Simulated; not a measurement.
# O_i (4-fold void) in ThSiO4 (I4_1/amd), charge 0, part 2 of 2

Wanted: the geometry of O_i (4-fold void) at charge 0 in ThSiO4 (I4_1/amd), and the states that it brings. We take a cell of 48 host atoms with 1 O put in.

Plane-wave PAW DFT, PBEsol; relaxation and single points of a defect supercell.

So far. Step 2 (Geometry, PBEsol): Among the atoms that came to bonding distance: O24–O49 1.49 Å (from 2.01).

### Step 3. Levels and charges at this geometry

Level of this step: plane-wave PAW DFT, PBEsol; single point of a neutral defect supercell on the structure relaxed with PBEsol.

The relaxed structure is kept and the sampling changed to a 2×2×2 shifted mesh. This run also reports how far each state near the gap is spread.

The sampling is now a 2×2×2 shifted mesh.

File q0.point/input.yaml:

```yaml
crystal:
  checkpoint: "../q0.relax.run"
  host: checkpoint
basis:
  ecutwfc: 420
  xc_grid: 2
hamiltonian:
  xc: pbesol
kpoints:
  mp_grid: { grid: [2, 2, 2], shift: [0.5, 0.5, 0.5] }
scf:
  occupations: { method: fermi_dirac, width: 0.01 }
  max_iter: 100
output:
  forces: true
  eigenvalues: true
  charged_corrections:
    epsilon: [3.7, 3.7, 3.93]
    static_epsilon: [13.47, 13.47, 11.97]
    defect_position: [0.75, 0.75, 0.515796]
  eigenstates: { localisation: true }
  populations: true
  band_densities: [{ bands: [v1, v1] }, { bands: [c1, c1] }]
  write_density: true
  write_potential: true
  volumetric_format: npy
  elf: true
checkpoint:
  read: "../q0.relax.run"
  write: "../q0.point.run"
  compress: false
  write_wavefunctions: false
  write_every: 100000
```

Command:

```sh
dft run input.yaml --threads 4 --pin off --max-ram 7536MiB --backend cpu --events-out ev --progress --plain --runs-dir out
```

Numbers of over 12 decimals in the logs are rounded to 6 here.

The program printed:

```text
[...]
crystal.checkpoint: the structure is that of <dir>, a `relax` run, at its step 12: its result, under pbesol at a charge of 0 e; 49 atoms read, 0 with a starting moment; crystal.structure_sha256 for this input is
Th: projections on atomic orbitals take those of the free atom [Xe 4f14 5d10] 5f0 6s2 6p6 6d2 7s2, of charge +0.00 (hamiltonian.pseudopotentials.projection_atoms); [...]
[...]
Crystal: 49 atoms, lattice volume = 640.664 Å³
Basis set: ecut = 420 eV, 12505 PW (Γ), exchange–correlation on 128×128×144 points (8 copies of the dense FFT grid, shifted against one another)
Bands: 212, of which v1, the nominal top of the filled ones, is band 163 counted from 1 (162 counted from 0)
Symmetry: 1 space group operations
[...]
k-points: 4 of 8 (time reversal used)
[...]
iter 1 solved again at ethr=5.51e-7 eV; its pass at ethr=3.10e-3 eV (dr2=1.80e-3 eV) is discarded
[...]
SCF iter   6: F=-128006.836814 eV  HF=-128006.836814 eV  |F-HF|=2.43e-9  |Δ(HF+E_count)|=   8.23e-8  Δρ=2.71e-6  dr2=4.63e-8  ethr=3.07e-11  ⟨swp⟩=11.5  Hψ=5456  notcnv=0
SCF 1 converged in 6 iterations: F = -128006.836814 eV  dr2 = 4.63e-8
[...]
SCF converged after 6 iterations
Free energy (F): -128006.836814 eV
[...]
Internal energy: -128006.836814 eV  (E = F + TS)
E sigma→0 (E₀):  -128006.836814 eV
Fermi energy:    10.128708 eV
[...]
--- Forces (eV/Å), atoms counted from 1 ---
  atom   1  Th     0.00795875    -0.01032686    -0.00215154
  atom   2  Th     0.00866279    -0.01279265     0.00564896
  [... 1 atom left out ...]
  atom   4  Th     0.01340639    -0.00740584     0.01234475
  atom   5  Th    -0.01253815     0.00854942     0.00719195
  atom   6  Th    -0.01753805     0.01362073     0.00188573
  [... 5 atoms left out ...]
  atom  12  Si     0.01271401    -0.00753960    -0.00186832
  [... 5 atoms left out ...]
  atom  18  O      0.00445512     0.00212422     0.00465936
  [... 5 atoms left out ...]
  atom  24  O     -0.00584280    -0.01362355    -0.01391895
  [... 7 atoms left out ...]
  atom  32  O     -0.01243140     0.00936437     0.00328050
  [... 2 atoms left out ...]
  atom  35  O      0.00128882    -0.00272208    -0.00666244
  [... 7 atoms left out ...]
  atom  43  O      0.00018862    -0.01052164    -0.00388301
  [... 5 atoms left out ...]
  atom  49  O      0.00078246     0.00951677     0.00725256
  max |Σ_I F_I| component: 8.83e-5 eV/Å
--- Band table (eV) ---
[...]
[... further k-points left out ...]
--- Löwdin populations: 49 sites ---
  site symbol       q [e]
     0     Th     10.8194
     1     Th     10.8112
  [... 1 atom left out ...]
     3     Th     10.8447
     4     Th     10.8302
     5     Th     10.8019
  [... 5 atoms left out ...]
    11     Si      2.3564
  [... 5 atoms left out ...]
    17      O      6.6374
  [... 5 atoms left out ...]
    23      O      6.3235
  [... 7 atoms left out ...]
    31      O      6.6154
  [... 2 atoms left out ...]
    34      O      6.6346
  [... 7 atoms left out ...]
    42      O      6.6323
  [... 5 atoms left out ...]
    48      O      6.2468
  spilling = 0.007268 (of n_electrons = 326.000000)
--- Band densities, each state counted as filled ---
  window                                       electrons  max residual (eV)  cut levels
  bands: [v1, v1]                               2.000000             2.4e-9           0
  bands: [c1, c1]                               2.000000             3.0e-4           0
```

It took 31 s on 4 threads of Arm Neoverse V2, shared host; peak memory 2.8 GiB; 2 min of CPU time.

The column dr2 measures how far the density is from self-consistency, as an energy; F and HF (Harris–Foulkes) agree once it is small.

Under PBEsol at a 2×2×2 shifted mesh the largest force component on this structure is 0.02 eV/Å.

States next to the filling edge at the first k-point, on the run's own zero (eigenstates.tsv). The participation number counts the atoms that a state is spread over, of 49; bands count from 0.

| spin | band | energy (eV) | occupation | participation | largest share on | share |
| --- | --- | --- | --- | --- | --- | --- |
| both | 157 | 7.452 | 2.00 | 30.1 | O17 | 0.06 |
| both | 158 | 7.498 | 2.00 | 25.0 | O49 | 0.09 |
| both | 159 | 7.534 | 2.00 | 12.6 | O35 | 0.11 |
| both | 160 | 7.573 | 2.00 | 21.1 | O49 | 0.10 |
| both | 161 | 7.629 | 2.00 | 30.9 | O45 | 0.05 |
| both | 162 | 7.893 | 2.00 | 5.7 | O49 | 0.36 |
| both | 163 | 12.374 | 0.00 | 3.0 | O49 | 0.43 |
| both | 164 | 12.895 | 0.00 | 15.7 | Th4 | 0.12 |
| both | 165 | 13.005 | 0.00 | 13.1 | Th5 | 0.12 |
| both | 166 | 13.039 | 0.00 | 10.0 | Th7 | 0.17 |
| both | 167 | 13.079 | 0.00 | 10.9 | Th3 | 0.16 |

Under PBEsol at the first k-point of a 2×2×2 shifted mesh, the highest filled state is spread over 6 of 49 atoms, and the lowest empty one, 4.48 eV above it, is spread over 3 of 49 atoms.

Löwdin populations of the atoms near the centre, and their excess over far atoms of the same element, which can also hold differences between inequivalent host sites (the log counts sites from 0):

| atom | distance from the centre (Å) | electrons | excess |
| --- | --- | --- | --- |
| O49 | 1.02 | 6.247 | -0.388 |
| O35 | 2.05 | 6.635 | 0.000 |
| O43 | 2.08 | 6.632 | -0.002 |
| O32 | 2.16 | 6.615 | -0.019 |
| Si12 | 2.42 | 2.356 | -0.001 |
| O24 | 2.48 | 6.324 | -0.311 |
| Th4 | 2.70 | 10.845 | 0.030 |
| O18 | 2.92 | 6.637 | 0.003 |

Smooth density of the highest filled band in the ac plane at fractional y = 0.750, through the centre, with atoms of Th and Si and O within 0.45 Å of it.

Ten steps, logarithmic in the rise over the least value, from '0' (0.00 Å⁻³) to '9' (0.17 Å⁻³), each cell a mean:
```
000000000000000000000000000
000000000000111000000000000
000000000001233210000000000
000000000001245531000000000
000000000000147862000000000
011110000000004872000000000
002431000000004897300001210
101342000000002577410112453
410011000000000123210244687
631000000000000000000147999
531000000111010001221025996
110000000133211002453111464
210000000124422101455144212
221000000013430000344256530
132000000001220000122146652
022000000000000000011014442
011010000000000000000001110
000000000000000000001110001
100000000000000000011000011
022200012100000000000000000
023210024322100000000000000
012210013534310000000000000
000100001233210000000000000
000000000000110000000000000
```
Columns run along a (9.5 Å), rows up along c (10.1 Å). Atoms in or near the plane, at fractional coordinates: Th at (0.75, 0.25), Si at (0.75, 0.75), O at (0.12, 0.70), O at (0.93, 0.59), O at (0.58, 0.75), O at (0.38, 0.12).

Smooth density of the lowest empty band in the ac plane at fractional y = 0.750, through the centre, with atoms of Th and Si and O within 0.45 Å of it.

Ten steps, logarithmic in the rise over the least value, from '_' (0.00 Å⁻³) to '@' (0.20 Å⁻³), each cell a mean:
```
______________________________________________________
______________________________________________________
________________________......________________________
________________________........______________________
__________________________..::::______________________
____________________________..::--..________........__
______..______________________--++--__________........
..____________________________..::::____________::::::
::..______________________________....::::__..--::==--
::....________________________....::======--..==****==
....__________________________....--++**##**==::++**--
________________________________..::==##%%%%##++::--::
__________________________________..--**%%@@@@##++--..
--..__________________________________::**%%@@##**====
++--__..________________________________..--++++++====
====..::..____________________________::..____..::::--
....__::::____________________________--==::__________
______::::__________________________..--==--__________
______....____________________________--==--__________
______________________________________..::::__________
______________________________________________________
______________________________________________________
______________________________________________________
______________________________________________________
```
Columns run along a (9.5 Å), rows up along c (10.1 Å). Atoms in or near the plane, at fractional coordinates: Th at (0.75, 0.25), Si at (0.75, 0.75), O at (0.12, 0.70), O at (0.93, 0.59), O at (0.58, 0.75), O at (0.38, 0.12).

Valence density in the ac plane at fractional y = 0.750, through the centre, with atoms of Th and Si and O within 0.45 Å of it. It is the smooth field of the valence electrons, not physical close to the nuclei.

Ten steps, logarithmic in the rise over the least value, from '0' (0.0 e/Å³) to '9' (6.8 e/Å³), each cell a mean:
```
210000000012211000000001233
221111110000111001110000122
222222221101222222222100011
234322333211345543333210001
356643333322358875322321001
257875333433358997531232101
147886433454336898642244311
124676432455433566543456542
311344322345532233322357885
521112211234432111111247998
631000000234542100111125799
542000000135664210122212467
432110000025675321123432234
333221100013565432223443222
455433210001234434443443222
456543321000012345665432222
345554332100011246666653223
444443322211112235655664334
664333334332222334665565435
665322346654222333466665434
454321247886422222234555322
122210135897531111111233321
111100013677531000000123332
100000001244421000000012333
```
Columns run along a (9.5 Å), rows up along c (10.1 Å). Atoms in or near the plane, at fractional coordinates: Th at (0.75, 0.25), Si at (0.75, 0.75), O at (0.12, 0.70), O at (0.93, 0.59), O at (0.58, 0.75), O at (0.38, 0.12).

From the caveats of place-levels on the PBEsol run of this state at a 2×2×2 shifted mesh, each cut to its opening words:

- charge 0: its displacements don't fall off away from the defect: farther atoms stand 0.034 Å off the host's places

### Step 4. Outcome

```yaml
charge: 0
total_moment: none, the run has no spin polarisation
energy_gained_in_the_first_finished_relaxation_of_this_state_as_set_up: 5.47 eV, from the start as set up
largest_displacement_from_the_places_given_at_the_start: 1.02 Å
neighbours_of_o49: O 1.49, Si 2.33, Th 2.39, Th 2.41, O 2.49, O 2.70, O 2.72 Å
highest_filled_state_at_the_first_k_point: spread over 6 of 49 atoms
lowest_empty_state_at_the_first_k_point: 4.48 eV above it, spread over 3 of 49 atoms
```

In words: At charge 0 the cell relaxes by 5.47 eV from its start (a figure that depends in part on that start) in its first finished relaxation; after the last one (PBEsol) atoms stand up to 1.02 Å from the places given at the start; at the first k-point the highest filled state is spread over 6 of 49 atoms and the lowest empty one lies 4.48 eV above it. place-levels (PBEsol) holds charge 0 at 0 μB (lowest) and 2 μB (1.72 eV over the lowest), and puts (+1/0) at 0.02 eV and (0/−1) at 2.13 eV above the valence top, with a gap of 4.98 eV. The energy fell by 5.472 eV from the randomly displaced start; against the sites as typed, O49 ends farthest off, by 1.02 Å, once the mean shift is taken out. O49 ends 1.02 Å from where it was put, so the defect's name tells the start alone. Keep in mind: PBEsol makes the gap too small and tends to spread out bound carriers; spin–orbit coupling, which can matter with heavy atoms, is left out.

[Logs are printed without paths, hosts, clocks, repeated set-up lines and the standing remarks that a program may print on its own settings, such as how far it seeks lower states.]

[Hosts, paths, dates, database ids (printed as entryN), source tags and the programs' standing remarks are cut or masked in the printed files.]

[A defect's name tells the site on which it was built; relaxed atoms can leave that site.]

[For some hosts the program warned that the k-mesh of the response run may be too coarse for force constants and the static dielectric constant; such warnings are not shown here.]
